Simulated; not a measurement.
**V_i (10-fold void) in LiMgVO4 (Cmcm), charge 0**

Aim: the structure, spin and electronic states of V_i (10-fold void) in LiMgVO4 (Cmcm) with charge 0. The model is a cell of 56 host atoms with 1 V put in.

Program: an electronic-structure code. Level of theory: plane-wave PAW DFT, PBEsol; relaxation and single points of a defect supercell. Results are calculated unless marked as measured.

## Step 1: The structure

The cell holds 57 atoms: 8 Li, 8 Mg, 9 V and 32 O. Cell: a = 10.594 Å, b = 8.385 Å, c = 10.248 Å, α = 68.5°, β = 47.4°, γ = 64.1°. It derives from LiMgVO4 (space group Cmcm). Nearest the centre at fractional (0.512, 0.488, 0.488): V57 at 0.00 Å, V18 at 2.00 Å, V23 at 2.00 Å, O31 at 2.00 Å, O45 at 2.00 Å, Li2 at 2.09 Å, Li7 at 2.09 Å, O52 at 2.18 Å.

Known beforehand: the electronic dielectric constant, (3.63, 3.69, 3.60), and the static one, (12.15, 8.58, 7.38), from a response run on this crystal (DFPT, PBEsol) at that run's own cell.

The cell's shortest repeat is 8.4 Å.

The total moment is held at 1 μB.

## Step 2: Geometry, PBEsol

Each atom starts 0.05 Å or so off its site in a random direction: a symmetric start keeps its symmetry, and would miss off-centre moves and Jahn–Teller distortions. Forces are taken at one point at (¼, ¼, ¼). The electron count is odd, so at least one spin is unpaired; this run locks the moment at 1 μB.

Input file q0_M1.relax/input.yaml:

```yaml
crystal:
  lattice:
    - [0.0, 8.5717248, 6.22503206]
    - [5.61714234, 0.0, 6.22503206]
    - [5.61714234, 8.5717248, 0.0]
  atoms:
    - { symbol: Li, position: [0.4561773, 0.2938227, 0.2061773] }
    - { symbol: Li, position: [0.4561773, 0.2938227, 0.7061773] }
    - { symbol: Li, position: [0.9561773, 0.7938227, 0.2061773] }
    - { symbol: Li, position: [0.9561773, 0.7938227, 0.7061773] }
    - { symbol: Li, position: [0.0438227, 0.2061773, 0.2938227] }
    - { symbol: Li, position: [0.0438227, 0.2061773, 0.7938227] }
    - { symbol: Li, position: [0.5438227, 0.7061773, 0.2938227] }
    - { symbol: Li, position: [0.5438227, 0.7061773, 0.7938227] }
    - { symbol: Mg, position: [0.0, 0.5, 0.0] }
    - { symbol: Mg, position: [0.0, 0.5, 0.5] }
    - { symbol: Mg, position: [0.5, 0.0, 0.0] }
    - { symbol: Mg, position: [0.5, 0.0, 0.5] }
    - { symbol: Mg, position: [0.25, 0.75, 0.25] }
    - { symbol: Mg, position: [0.25, 0.75, 0.75] }
    - { symbol: Mg, position: [0.75, 0.25, 0.25] }
    - { symbol: Mg, position: [0.75, 0.25, 0.75] }
    - { symbol: V, position: [0.30234376, 0.44765624, 0.05234376] }
    - { symbol: V, position: [0.30234376, 0.44765624, 0.55234376] }
    - { symbol: V, position: [0.80234376, 0.94765624, 0.05234376] }
    - { symbol: V, position: [0.80234376, 0.94765624, 0.55234376] }
    - { symbol: V, position: [0.19765624, 0.05234376, 0.44765624] }
    - { symbol: V, position: [0.19765624, 0.05234376, 0.94765624] }
    - { symbol: V, position: [0.69765624, 0.55234376, 0.44765624] }
    - { symbol: V, position: [0.69765624, 0.55234376, 0.94765624] }
    - { symbol: O, position: [0.35567399, 0.61446977, 0.38553023] }
    - { symbol: O, position: [0.35567399, 0.61446977, 0.88553023] }
    - { symbol: O, position: [0.85567399, 0.11446977, 0.38553023] }
    - { symbol: O, position: [0.85567399, 0.11446977, 0.88553023] }
    - { symbol: O, position: [0.25754378, 0.99245622, 0.26235582] }
    - { symbol: O, position: [0.25754378, 0.99245622, 0.76235582] }
    - { symbol: O, position: [0.75754378, 0.49245622, 0.26235582] }
    - { symbol: O, position: [0.75754378, 0.49245622, 0.76235582] }
    - { symbol: O, position: [0.24245622, 0.50754378, 0.23764418] }
    - { symbol: O, position: [0.24245622, 0.50754378, 0.73764418] }
    - { symbol: O, position: [0.74245622, 0.00754378, 0.23764418] }
    - { symbol: O, position: [0.74245622, 0.00754378, 0.73764418] }
    - { symbol: O, position: [0.36446977, 0.10567399, 0.39432601] }
    - { symbol: O, position: [0.36446977, 0.10567399, 0.89432601] }
    - { symbol: O, position: [0.86446977, 0.60567399, 0.39432601] }
    - { symbol: O, position: [0.86446977, 0.60567399, 0.89432601] }
    - { symbol: O, position: [0.14432601, 0.88553023, 0.11446977] }
    - { symbol: O, position: [0.14432601, 0.88553023, 0.61446977] }
    - { symbol: O, position: [0.64432601, 0.38553023, 0.11446977] }
    - { symbol: O, position: [0.64432601, 0.38553023, 0.61446977] }
    - { symbol: O, position: [0.48764418, 0.26235582, 0.49245622] }
    - { symbol: O, position: [0.48764418, 0.26235582, 0.99245622] }
    - { symbol: O, position: [0.98764418, 0.76235582, 0.49245622] }
    - { symbol: O, position: [0.98764418, 0.76235582, 0.99245622] }
    - { symbol: O, position: [0.01235582, 0.23764418, 0.00754378] }
    - { symbol: O, position: [0.01235582, 0.23764418, 0.50754378] }
    - { symbol: O, position: [0.51235582, 0.73764418, 0.00754378] }
    - { symbol: O, position: [0.51235582, 0.73764418, 0.50754378] }
    - { symbol: O, position: [0.13553023, 0.39432601, 0.10567399] }
    - { symbol: O, position: [0.13553023, 0.39432601, 0.60567399] }
    - { symbol: O, position: [0.63553023, 0.89432601, 0.10567399] }
    - { symbol: O, position: [0.63553023, 0.89432601, 0.60567399] }
  supercell: [1, 1, 1]
  defects:
    - { interstitial: { symbol: V, position: [0.512065, 0.487935, 0.487935] } }
basis:
  ecutwfc: 420
  xc_grid: 2
hamiltonian:
  xc: pbesol
kpoints:
  mp_grid: { grid: [1, 1, 1], shift: [0.25, 0.25, 0.25] }
magnetization:
  spin_polarized: true
  initial_magnetization: 1
  spin_locking: { lock_magnetization: hard }
scf:
  occupations: { method: fixed }
  max_iter: 100
output:
  forces: true
  charged_corrections: { epsilon: [3.63, 3.69, 3.6], static_epsilon: [12.15, 8.58, 7.38] }
relax:
  f_tol: 0.02
  max_steps: 80
  random_displacement: { amplitude: 0.05, seed: 711 }
checkpoint:
  write: "../q0_M1.relax.run"
  compress: false
  write_wavefunctions: true
  write_every: 100000
```

On the command line:

```
$ dft run input.yaml --threads 4 --pin off --max-ram 7536MiB --backend cpu --events-out ev --progress --plain --runs-dir out
```

Numbers of over 12 decimals in the logs are rounded to 6 here.

The program printed:

```text
[... repeated set-up lines and file paths are left out, and long positions are rounded to six places ...]
Engine: dft, aarch64-unknown-linux-gnu
Pseudopotentials: kind: paw
Pseudopotential: Li, paw, valence charge 3, recommended cutoff 420 eV (normal), Li.paw
Pseudopotential: Mg, paw, valence charge 10, recommended cutoff 420 eV (normal), Mg.paw
Pseudopotential: V, paw, valence charge 13, recommended cutoff 420 eV (normal), V.paw
Pseudopotential: O, paw, valence charge 6, recommended cutoff 420 eV (normal), O.paw
Functional definition: PBEsol
  exchange = pbesol_x
  correlation = pbesol_c
Crystal: 57 atoms, lattice volume = 599.453 Å³
Basis set: ecut = 420 eV, 11639 PW (Γ), exchange–correlation on 144×120×144 points (8 copies of the dense FFT grid, shifted against one another)
Bands: 264, of which v1, the nominal top of the filled ones, is band 207 counted from 1 (206 counted from 0)
Symmetry: 1 space group operations
k-points: 1
Non-local potential: Li, projectors of the file, l = 0: 3, l = 1: 2, l = 2: 1
Non-local potential: Mg, projectors of the file, l = 0: 3, l = 1: 2, l = 2: 1
Non-local potential: V, projectors of the file, l = 0: 3, l = 1: 2, l = 2: 3, l = 3: 1
Non-local potential: O, projectors of the file, l = 0: 2, l = 1: 2, l = 2: 1
PAW form: soft (Blöchl's): semilocal exchange-correlation on the pseudo side does not see the compensation charge
PAW frozen core: Mg, regenerated for the run's functional, and the local potential with it (the file was generated under x = pbe(κ = 0.804, μ = 0.219515), c = pbe(β = 0.066725))
PAW frozen core: V, regenerated for the run's functional, and the local potential with it (the file was generated under x = pbe(κ = 0.804, μ = 0.219515), c = pbe(β = 0.066725))
PAW frozen core: O, regenerated for the run's functional, and the local potential with it (the file was generated under x = pbe(κ = 0.804, μ = 0.219515), c = pbe(β = 0.066725))
PAW one-centre angular grid: Li, 110 points (default); XC on 64 Gauss nodes
PAW one-centre angular grid: Mg, 110 points (default); XC on 64 Gauss nodes
PAW one-centre angular grid: V, 590 points (default); XC on 64 Gauss nodes
PAW one-centre angular grid: O, 110 points (default); XC on 64 Gauss nodes
Initial density: superposition of atomic densities (chi_scale 0.1, normalization cell, long waves kept (reshape's long-wave potential 0.38 eV rms))
Starting moments: Σ|m| = 1 μB on 57 of 57 sites
Initial wavefunctions: pseudopotential atomic-orbital guess
Functional: x = pbesol(κ = 0.804, μ = 0.123457), c = pbesol(β = 0.046)
SCF iter   1: F=—  HF=-60931.271383 eV  |F-HF|=—  |Δ(HF+E_count)|=         —  Δρ=1.13e-1 (↑1.10e-1 ↓1.13e-1)  dr2=5.89e2  dr2_m=1.07e-1  M=1.000 μB ∫|m|=1.028 μB  β_m=0.30  ethr=3.10e-3  ⟨swp⟩=4.0  Hψ=1516  notcnv=0  defer=88
preconditioner: auto → Resta (q_TF=auto, 2.564 Å⁻¹)  ε∞=6.0  [insulator: Δε(μ)=0.084 eV  Ē_g=10.969 eV  n_scr=182 (ndim 8)  ℏωp=24.5 eV  f_vac=0.000  ε∞_Penn≈6.0]
spin=Collinear: Resta preconditioning applied to the charge; magnetization (m = ρ↑ − ρ↓) channel mixes plain (no charge-response kernel on spin).
SCF iter   2: F=—  HF=-60906.809984 eV  |F-HF|=—  |Δ(HF+E_count)|=    2.45e1  Δρ=6.47e-2 (↑6.47e-2 ↓6.25e-2)  dr2=1.25e2  dr2_m=2.82e-1  M=1.000 μB ∫|m|=1.056 μB  β_m=0.26  ethr=3.10e-3  ⟨swp⟩=4.0  Hψ=1271  notcnv=0  defer=98
SCF iter   3: F=—  HF=-60892.646323 eV  |F-HF|=—  |Δ(HF+E_count)|=    1.42e1  Δρ=3.68e-2 (↑3.59e-2 ↓3.68e-2)  dr2=3.03e1  dr2_m=1.96e-1  M=1.000 μB ∫|m|=1.100 μB  β_m=0.50  ethr=3.10e-3  ⟨swp⟩=4.5  Hψ=959  notcnv=0  defer=105
SCF iter   4: F=—  HF=-60893.392793 eV  |F-HF|=—  |Δ(HF+E_count)|=   7.46e-1  Δρ=4.52e-2 (↑4.52e-2 ↓3.51e-2)  dr2=4.97e1  dr2_m=4.59e-1  M=1.000 μB ∫|m|=1.107 μB  β_m=0.40  ethr=3.10e-3  ⟨swp⟩=3.0  Hψ=967  notcnv=0  defer=108
SCF iter   5: F=—  HF=-60889.380690 eV  |F-HF|=—  |Δ(HF+E_count)|=    4.01e0  Δρ=2.73e-2 (↑2.73e-2 ↓1.86e-2)  dr2=1.77e1  dr2_m=2.21e-1  M=1.000 μB ∫|m|=1.149 μB  β_m=0.47  ethr=3.10e-3  ⟨swp⟩=2.0  Hψ=871  notcnv=0  defer=106
SCF iter   6: F=—  HF=-60887.959227 eV  |F-HF|=—  |Δ(HF+E_count)|=    1.42e0  Δρ=2.86e-2 (↑9.19e-3 ↓2.86e-2)  dr2=1.02e1  dr2_m=9.23e-1  M=1.000 μB ∫|m|=2.952 μB  β_m=0.45  ethr=3.10e-3  ⟨swp⟩=3.0  Hψ=881  notcnv=0  defer=106
SCF iter   7: F=—  HF=-60888.390122 eV  |F-HF|=—  |Δ(HF+E_count)|=   4.31e-1  Δρ=1.66e-2 (↑1.66e-2 ↓1.45e-2)  dr2=7.60e0  dr2_m=1.29e-1  M=1.000 μB ∫|m|=1.311 μB  β_m=0.38  ethr=2.47e-3  ⟨swp⟩=2.0  Hψ=705  notcnv=0  defer=106
SCF iter   8: F=—  HF=-60887.854294 eV  |F-HF|=—  |Δ(HF+E_count)|=   5.36e-1  Δρ=8.56e-3 (↑5.07e-3 ↓8.56e-3)  dr2=1.02e0  dr2_m=1.15e-1  M=1.000 μB ∫|m|=1.495 μB  β_m=0.42  ethr=1.84e-3  ⟨swp⟩=3.5  Hψ=662  notcnv=0  defer=103
SCF iter   9: F=—  HF=-60887.822095 eV  |F-HF|=—  |Δ(HF+E_count)|=   3.22e-2  Δρ=6.95e-3 (↑5.06e-3 ↓6.95e-3)  dr2=9.40e-1  dr2_m=7.22e-2  M=1.000 μB ∫|m|=1.491 μB  β_m=0.50  ethr=2.47e-4  ⟨swp⟩=4.0  Hψ=573  notcnv=0  defer=103
SCF iter  10: F=—  HF=-60887.874643 eV  |F-HF|=—  |Δ(HF+E_count)|=   5.25e-2  Δρ=1.21e-2 (↑4.49e-3 ↓1.21e-2)  dr2=2.63e0  dr2_m=1.08e-1  M=1.000 μB ∫|m|=1.861 μB  β_m=0.22  ethr=2.28e-4  ⟨swp⟩=4.0  Hψ=1029  notcnv=0  defer=107  recentre
SCF iter  11: F=—  HF=-60887.774176 eV  |F-HF|=—  |Δ(HF+E_count)|=   1.00e-1  Δρ=3.82e-3 (↑2.21e-3 ↓3.82e-3)  dr2=2.05e-1  dr2_m=2.70e-2  M=1.000 μB ∫|m|=1.608 μB  β_m=0.32  ethr=2.28e-4  ⟨swp⟩=4.0  Hψ=898  notcnv=0  defer=108
SCF iter  12: F=—  HF=-60887.784580 eV  |F-HF|=—  |Δ(HF+E_count)|=   1.04e-2  Δρ=1.33e-2 (↑1.95e-3 ↓1.33e-2)  dr2=1.95e0  dr2_m=2.32e-1  M=1.000 μB ∫|m|=2.337 μB  β_m=0.31  ethr=4.96e-5  ⟨swp⟩=4.0  Hψ=804  notcnv=0  defer=111  recentre
SCF iter  13: F=—  HF=-60887.776991 eV  |F-HF|=—  |Δ(HF+E_count)|=   7.59e-3  Δρ=2.40e-3 (↑8.02e-4 ↓2.40e-3)  dr2=5.46e-2  dr2_m=1.07e-2  M=1.000 μB ∫|m|=1.786 μB  β_m=0.32  ethr=4.96e-5  ⟨swp⟩=3.5  Hψ=1025  notcnv=0  defer=105
SCF iter  14: F=—  HF=-60887.779290 eV  |F-HF|=—  |Δ(HF+E_count)|=   2.30e-3  Δρ=1.73e-3 (↑5.87e-4 ↓1.73e-3)  dr2=3.56e-2  dr2_m=4.14e-3  M=1.000 μB ∫|m|=1.906 μB  β_m=0.44  ethr=1.32e-5  ⟨swp⟩=3.0  Hψ=547  notcnv=0  defer=111
SCF iter  15: F=—  HF=-60887.779219 eV  |F-HF|=—  |Δ(HF+E_count)|=   7.09e-5  Δρ=1.12e-3 (↑4.76e-4 ↓1.12e-3)  dr2=1.52e-2  dr2_m=1.69e-3  M=1.000 μB ∫|m|=1.980 μB  β_m=0.47  ethr=8.61e-6  ⟨swp⟩=3.0  Hψ=678  notcnv=0  defer=111
SCF iter  16: F=—  HF=-60887.779159 eV  |F-HF|=—  |Δ(HF+E_count)|=   5.96e-5  Δρ=8.62e-4 (↑3.53e-4 ↓8.62e-4)  dr2=9.05e-3  dr2_m=1.01e-3  M=1.000 μB ∫|m|=2.045 μB  β_m=0.51  ethr=3.68e-6  ⟨swp⟩=3.0  Hψ=782  notcnv=0  defer=111
[...]
SCF iter   1: F=—  HF=-60894.026299 eV  |F-HF|=—  |Δ(HF+E_count)|=         —  Δρ=2.20e-4 (↑2.20e-4 ↓1.96e-4)  dr2=8.13e-4  dr2_m=3.53e-5  M=1.000 μB ∫|m|=2.395 μB  β_m=0.30  ethr=2.90e-6  ⟨swp⟩=4.0  Hψ=885  notcnv=0  defer=111
SCF iter   2: F=—  HF=-60894.026301 eV  |F-HF|=—  |Δ(HF+E_count)|=   2.09e-6  Δρ=1.97e-4 (↑1.97e-4 ↓1.56e-4)  dr2=7.50e-4  dr2_m=1.54e-5  M=1.000 μB ∫|m|=2.399 μB  β_m=0.30  ethr=1.97e-7  ⟨swp⟩=2.0  Hψ=558  notcnv=0  defer=90
SCF iter   3: F=—  HF=-60894.026301 eV  |F-HF|=—  |Δ(HF+E_count)|=   5.89e-7  Δρ=1.85e-4 (↑1.85e-4 ↓1.41e-4)  dr2=7.32e-4  dr2_m=2.13e-5  M=1.000 μB ∫|m|=2.395 μB  β_m=0.27  ethr=1.82e-7  ⟨swp⟩=2.0  Hψ=656  notcnv=0  defer=90
SCF iter   4: F=—  HF=-60894.026257 eV  |F-HF|=—  |Δ(HF+E_count)|=   4.39e-5  Δρ=5.92e-5 (↑5.20e-5 ↓5.92e-5)  dr2=6.27e-5  dr2_m=2.15e-6  M=1.000 μB ∫|m|=2.397 μB  β_m=0.32  ethr=1.77e-7  ⟨swp⟩=2.0  Hψ=444  notcnv=0  defer=89
SCF iter   5: F=—  HF=-60894.027085 eV  |F-HF|=—  |Δ(HF+E_count)|=   8.28e-4  Δρ=6.18e-5 (↑3.21e-5 ↓6.18e-5)  dr2=7.05e-5  dr2_m=2.49e-6  M=1.000 μB ∫|m|=2.397 μB  β_m=0.32  ethr=1.52e-8  ⟨swp⟩=2.0  Hψ=632  notcnv=0  defer=89
SCF iter   6: F=—  HF=-60894.027080 eV  |F-HF|=—  |Δ(HF+E_count)|=   4.25e-6  Δρ=1.90e-5 (↑1.45e-5 ↓1.90e-5)  dr2=7.12e-6  dr2_m=2.17e-7  M=1.000 μB ∫|m|=2.397 μB  β_m=0.31  ethr=1.52e-8  ⟨swp⟩=2.0  Hψ=510  notcnv=0  defer=89
SCF iter   7: F=—  HF=-60894.027080 eV  |F-HF|=—  |Δ(HF+E_count)|=   3.71e-7  Δρ=1.00e-5 (↑1.00e-5 ↓9.75e-6)  dr2=1.73e-6  dr2_m=7.17e-8  M=1.000 μB ∫|m|=2.397 μB  β_m=0.49  ethr=1.72e-9  ⟨swp⟩=2.0  Hψ=535  notcnv=0  defer=89
SCF iter   8: F=—  HF=-60894.027080 eV  |F-HF|=—  |Δ(HF+E_count)|=   3.89e-7  Δρ=1.06e-5 (↑8.23e-6 ↓1.06e-5)  dr2=2.43e-6  dr2_m=6.28e-8  M=1.000 μB ∫|m|=2.398 μB  β_m=0.40  ethr=4.20e-10  ⟨swp⟩=2.0  Hψ=816  notcnv=0  defer=89
SCF iter   9: F=—  HF=-60894.027080 eV  |F-HF|=—  |Δ(HF+E_count)|=   7.97e-8  Δρ=4.95e-6 (↑3.75e-6 ↓4.95e-6)  dr2=4.31e-7  dr2_m=3.18e-8  M=1.000 μB ∫|m|=2.398 μB  β_m=0.40  ethr=4.20e-10  ⟨swp⟩=2.0  Hψ=733  notcnv=0  defer=89
SCF iter  10: F=—  HF=-60894.027080 eV  |F-HF|=—  |Δ(HF+E_count)|=   3.98e-8  Δρ=2.88e-6 (↑2.88e-6 ↓2.82e-6)  dr2=2.09e-7  dr2_m=7.67e-9  M=1.000 μB ∫|m|=2.398 μB  β_m=0.35  ethr=1.04e-10  ⟨swp⟩=2.0  Hψ=624  notcnv=0  defer=89
iter 11 did not close the SCF: its close was put off for a magnetic moment that had not settled (scf_convergence_deferred on its scf_iter line)
SCF iter  11: F=-60894.027080 eV  HF=-60894.027080 eV  |F-HF|=7.44e-9  |Δ(HF+E_count)|=   1.09e-9  Δρ=1.69e-6 (↑1.35e-6 ↓1.69e-6)  dr2=2.67e-8  dr2_m=5.90e-9  M=1.000 μB ∫|m|=2.398 μB  β_m=0.53  ethr=2.42e-11  ⟨swp⟩=2.0  Hψ=1232  notcnv=0
SCF iter  12: F=—  HF=-60894.027080 eV  |F-HF|=—  |Δ(HF+E_count)|=   2.55e-8  Δρ=2.78e-6 (↑2.78e-6 ↓1.52e-6)  dr2=1.36e-7  dr2_m=6.11e-9  M=1.000 μB ∫|m|=2.398 μB  β_m=0.39  ethr=6.47e-12  ⟨swp⟩=2.5  Hψ=825  notcnv=0  defer=89  recentre
iter 13 did not close the SCF: its close was put off for a magnetic moment that had not settled (scf_convergence_deferred on its scf_iter line)
SCF iter  13: F=-60894.027080 eV  HF=-60894.027080 eV  |F-HF|=5.52e-8  |Δ(HF+E_count)|=   2.92e-9  Δρ=1.77e-6 (↑1.30e-6 ↓1.77e-6)  dr2=6.46e-8  dr2_m=3.71e-9  M=1.000 μB ∫|m|=2.398 μB  β_m=0.33  ethr=6.47e-12  ⟨swp⟩=1.0  Hψ=1359  notcnv=0
SCF iter  14: F=-60894.027080 eV  HF=-60894.027080 eV  |F-HF|=2.04e-9  |Δ(HF+E_count)|=  2.98e-10  Δρ=7.67e-7 (↑7.19e-7 ↓7.67e-7)  dr2=5.54e-9  dr2_m=1.34e-9  M=1.000 μB ∫|m|=2.398 μB  ethr=6.47e-12  ⟨swp⟩=1.0  Hψ=1304  notcnv=0
SCF 50 converged in 14 iterations: F = -60894.027080 eV  dr2 = 5.54e-9
relax step  50: F+E_penalty+E_count = -60894.02708045 eV  Δ(F+E_penalty+E_count) = -3.040e-4 eV  max|allowed force component| = 1.841e-2 eV/Å  Δτ_max = 0.0075 Å  (14 SCF iters, accepted)
NSCF: frozen V_eff on 1 k-points
the band table was solved once a step of the walk had ended and its energy, with any forces and stress, was formed, with the checks that follow a solve (2102 applications of the Hamiltonian). They found nothing against the state; [...]
SCF converged after 14 iterations
Stability checked in part: among states of this total moment the steps that led to this state did not find it unstable. No probe was made; neither looks for a lower state of another moment (fixed_total_moment; see scf.lower_state_search)
Magnetization: 1.0000 μB (207.0000 up, 206.0000 down)
Absolute magnetization: 2.4276 μB (∫|ρ↑−ρ↓|, with the PAW one-centre terms)
Spin contamination: 0.3937 ħ² per cell (⟨S²⟩ above its minimum at these occupations)
Per-site moments (μB) at R_I (Å): [(0.000360355, 0.799112), (0.002893, 0.760991), (-8.604043054522653e-5, 0.772099), [... 54 left out ...]
Free energy (F): -60894.027080 eV
Harris-Foulkes:  -60894.027080 eV  (|F-HF|=2.04e-9)
Internal energy: -60894.027080 eV  (E = F + TS)
E sigma→0 (E₀):  -60894.027080 eV
Fermi energy:    8.988348 (↑ 8.904695, ↓ 8.988348) eV
--- Per-component energies (eV) ---
  E_band       = -5880.670284
  E_kinetic    = 9437.261253
  E_local      = -37669.295816  (includes V_loc(G=0)·N_el)
  E_nonlocal   = 1618.452865
  E_hartree    = 14413.837850
  E_xc         = -3823.399369
  E_vxc        = -4899.302518  (∫ρ·V_xc dr)
  E_paw        = -17041.706439  (= ΣΔE_a)
  E_vpaw       = -3195.543308  (= ΣTr[D̂ρ^β])
  E_aug_tail   = 0.081139  (compensation charges beyond the density's cutoff)
  E_ewald      = -27832.205787
  E_core_change = 2.947223  (= ΣΔE_core)
  E_smearing   = -0.000000  (= −TS)
  E_closure    = -0.000000  (closes the sum)
  Σ components = -60894.027080   (vs F -60894.027080, Δ=0.00e0)
--- Forces (eV/Å), atoms counted from 1 ---
  atom   1  Li    -0.00230794     0.00075713    -0.01203080
  atom   2  Li    -0.00121999     0.00089745    -0.00338384
  [... 4 atoms left out ...]
  atom   7  Li     0.00215106    -0.00699693     0.01840850
  [... 10 atoms left out ...]
  atom  18  V      0.00280991     0.00675998    -0.00275157
  [... 4 atoms left out ...]
  atom  23  V     -0.01606003    -0.00169916    -0.00851165
  [... 1 atom left out ...]
  atom  25  O      0.00002893     0.00265291     0.00303159
  [... 5 atoms left out ...]
  atom  31  O      0.00098853    -0.00608166    -0.00661123
  [... 2 atoms left out ...]
  atom  34  O      0.00676190    -0.00672303     0.00197308
  [... 10 atoms left out ...]
  atom  45  O     -0.00472655    -0.00268448    -0.00599926
  [... 6 atoms left out ...]
  atom  52  O     -0.00654492     0.00266221    -0.00330645
  [... 4 atoms left out ...]
  atom  57  V      0.00428789     0.00188351    -0.00034127
  max |Σ_I F_I| component: 1.78e-5 eV/Å
--- Band table (eV) ---
  k-point 0 ↑: bands = ["-66.4684", "-66.3972", "-66.2902", "-66.2869", [... 256 left out ...] "15.4989", "15.6545", "15.9042", "16.0296"]
  k-point 0 ↓: bands = ["-66.4685", "-66.3965", "-66.2895", "-66.2874", [... 256 left out ...] "15.5101", "15.6775", "15.9109", "16.0476"]
--- Relaxed structure (50 steps of the walk, 44 accepted, 0 SCFs on fresh bases) ---
  F+E_penalty+E_count = -60894.02708045 eV   max|allowed force component| = 1.841e-2 eV/Å
  atoms:
    - { symbol: Li, position: [0.448421, 0.296442, 0.208672] }
    - { symbol: Li, position: [0.440873, 0.271996, 0.744771] }
    [... 4 atoms left out ...]
    - { symbol: Li, position: [0.584334, 0.691604, 0.215256] }
    [... 10 atoms left out ...]
    - { symbol: V, position: [0.289220, 0.460287, 0.555516] }
    [... 4 atoms left out ...]
    - { symbol: V, position: [0.845277, 0.408067, 0.388487] }
    [... 1 atom left out ...]
    - { symbol: O, position: [0.361625, 0.627279, 0.390243] }
    [... 5 atoms left out ...]
    - { symbol: O, position: [0.759836, 0.497328, 0.252616] }
    [... 2 atoms left out ...]
    - { symbol: O, position: [0.261012, 0.505700, 0.739704] }
    [... 10 atoms left out ...]
    - { symbol: O, position: [0.506352, 0.299514, 0.494910] }
    [... 6 atoms left out ...]
    - { symbol: O, position: [0.494147, 0.735150, 0.527224] }
    [... 4 atoms left out ...]
    - { symbol: V, position: [0.553763, 0.507612, 0.501601] }
```

It took 23 min on 4 threads of Arm Neoverse V1, shared host; peak memory 2.1 GiB.

(Continued in part 2 of 2.)

[Logs are printed without paths, hosts, clocks, repeated set-up lines and the standing remarks that a program may print on its own settings, such as how far it seeks lower states.]

[Hosts, paths, dates, database ids (printed as entryN), source tags and the programs' standing remarks are cut or masked in the printed files.]

[A defect's name tells the site on which it was built; relaxed atoms can leave that site.]

[For some hosts the program warned that the k-mesh of the response run may be too coarse for force constants and the static dielectric constant; such warnings are not shown here.]
